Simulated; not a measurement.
# Calculated records

MgAu (Pm-3m) as a reference phase. It takes space group Pm-3m (No. 221, cubic). The conventional cell has a = 3.273 Å, b = 3.273 Å, c = 3.273 Å, α = 90.00°, β = 90.00°, γ = 90.00°. Mg has 8 Au at 2.83 Å nearest. Au has 8 Mg at 2.83 Å nearest. Farther neighbours are not listed. The calculation used plane-wave PAW DFT, r2SCAN; relaxation of a reference phase for chemical potentials; PAW set soft_1, with cutoff 500 eV, 12×12×12 k-mesh, smearing width 0.05 eV, PAW set soft 1. The formation energy from Mg (hcp) and Au (fcc) is -0.607 eV/atom and the volume per atom, start and end is 17.54 and 17.52 Å³. The cell vectors at the end, lengths are 3.273, 3.273, 3.273 Å. It took 1 run, 5 s in all on 4 threads of Arm Neoverse V2, shared host (the runs of this entry). The energy per atom is on the program's own zero and has a meaning only in differences between runs alike.

```xyz
2
Lattice="3.2726 0.0000 0.0000 0.0000 3.2726 0.0000 0.0000 0.0000 3.2726" Properties=species:S:1:pos:R:3 pbc="T T T"
Mg    1.6363    1.6363    1.6363
Au    0.0000    0.0000    0.0000
```

[Logs are printed without paths, hosts, clocks, repeated set-up lines and the standing remarks that a program may print on its own settings, such as how far it seeks lower states.]

[Hosts, paths, dates, database ids (printed as entryN), source tags and the programs' standing remarks are cut or masked in the printed files.]
